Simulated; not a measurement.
Entries from a set of simulations; values are calculated unless marked as measured.

```yaml
crystal:
  lattice:
    - [1.9804012, -13.6865885, 0.0]
    - [1.9804012, 13.6865885, 0.0]
    - [0.0, 0.0, 5.7114251]
  atoms:
    - { symbol: Sr, position: [0.28630084, 0.71369916, 0.75] }
    - { symbol: Sr, position: [0.71369916, 0.28630084, 0.25] }
    - { symbol: Sr, position: [0.44684556, 0.55315444, 0.25] }
    - { symbol: Sr, position: [0.55315444, 0.44684556, 0.75] }
    - { symbol: Ta, position: [0.84052799, 0.15947201, 0.25] }
    - { symbol: Ta, position: [0.15947201, 0.84052799, 0.75] }
    - { symbol: Ta, position: [0.94508996, 0.05491004, 0.75] }
    - { symbol: Ta, position: [0.05491004, 0.94508996, 0.25] }
    - { symbol: O, position: [0.0, 0.0, 0.0] }
    - { symbol: O, position: [0.0, 0.0, 0.5] }
    - { symbol: O, position: [0.54672489, 0.45327511, 0.25] }
    - { symbol: O, position: [0.45327511, 0.54672489, 0.75] }
    - { symbol: O, position: [0.90089705, 0.09910295, 0.0081092] }
    - { symbol: O, position: [0.09910295, 0.90089705, 0.9918908] }
    - { symbol: O, position: [0.09910295, 0.90089705, 0.5081092] }
    - { symbol: O, position: [0.90089705, 0.09910295, 0.4918908] }
    - { symbol: O, position: [0.79384552, 0.20615448, 0.48829209] }
    - { symbol: O, position: [0.20615448, 0.79384552, 0.51170791] }
    - { symbol: O, position: [0.20615448, 0.79384552, 0.98829209] }
    - { symbol: O, position: [0.79384552, 0.20615448, 0.01170791] }
    - { symbol: O, position: [0.35098329, 0.64901671, 0.25] }
    - { symbol: O, position: [0.64901671, 0.35098329, 0.75] }
basis:
  ecutwfc: 420
  xc_grid: 2
hamiltonian:
  xc: pbesol
  pseudopotentials: { kind: paw, paw: { folder: soft_1 }, xc_functional: pbe }
kpoints:
  mp_grid: { grid: [7, 7, 5] }
scf:
  occupations: { method: fermi_dirac, width: 0.01 }
  max_iter: 150
output:
  forces: true
  stress: true
relax:
  f_tol: 0.01
  max_steps: 60
  cell: {}
checkpoint:
  write: "../pbesol.run"
  compress: false
  write_wavefunctions: false
  write_every: 100000
# title: Sr2Ta2O7 (Cmcm): relaxation for a chemical potential
# method: plane-wave PAW DFT, PBEsol; relaxation of a reference phase for chemical potentials; PAW set soft_1
# program: unnamed code
# settings: cutoff 420 eV, 7×7×5 k-mesh, smearing width 0.01 eV, PAW set soft 1
# cost: 1 run, 5.5 min in all on 4 threads of Arm Neoverse V1, shared host (the runs of this entry)
# formation energy from Sr (fcc), Ta (bcc) and O (O2 molecule): -3.133 eV/atom
# volume per atom, start and end: 14.07 and 13.88 Å³
# cell vectors at the end, lengths: 13.770, 13.770, 5.677 Å
```

Wall times in the study that this comes from, which may hold more runs than are used here (cutoff 420 eV), all on 2 threads of Arm Neoverse V2, shared host:

| run | level | formula | atoms | k-mesh | wall time |
| --- | --- | --- | --- | --- | --- |
| cell relaxation | PBEsol | Ta | 1 | 16×16×16 | 4.3 s |
| cell relaxation | PBEsol | Sr | 1 | 11×11×11 | 4.9 s |
| relaxation of atoms | PBEsol, spin-polarised | O | 2 | 1×1×1 | 40 s |

[Logs are printed without paths, hosts, clocks, repeated set-up lines and the standing remarks that a program may print on its own settings, such as how far it seeks lower states.]

[Hosts, paths, dates, database ids (printed as entryN), source tags and the programs' standing remarks are cut or masked in the printed files.]
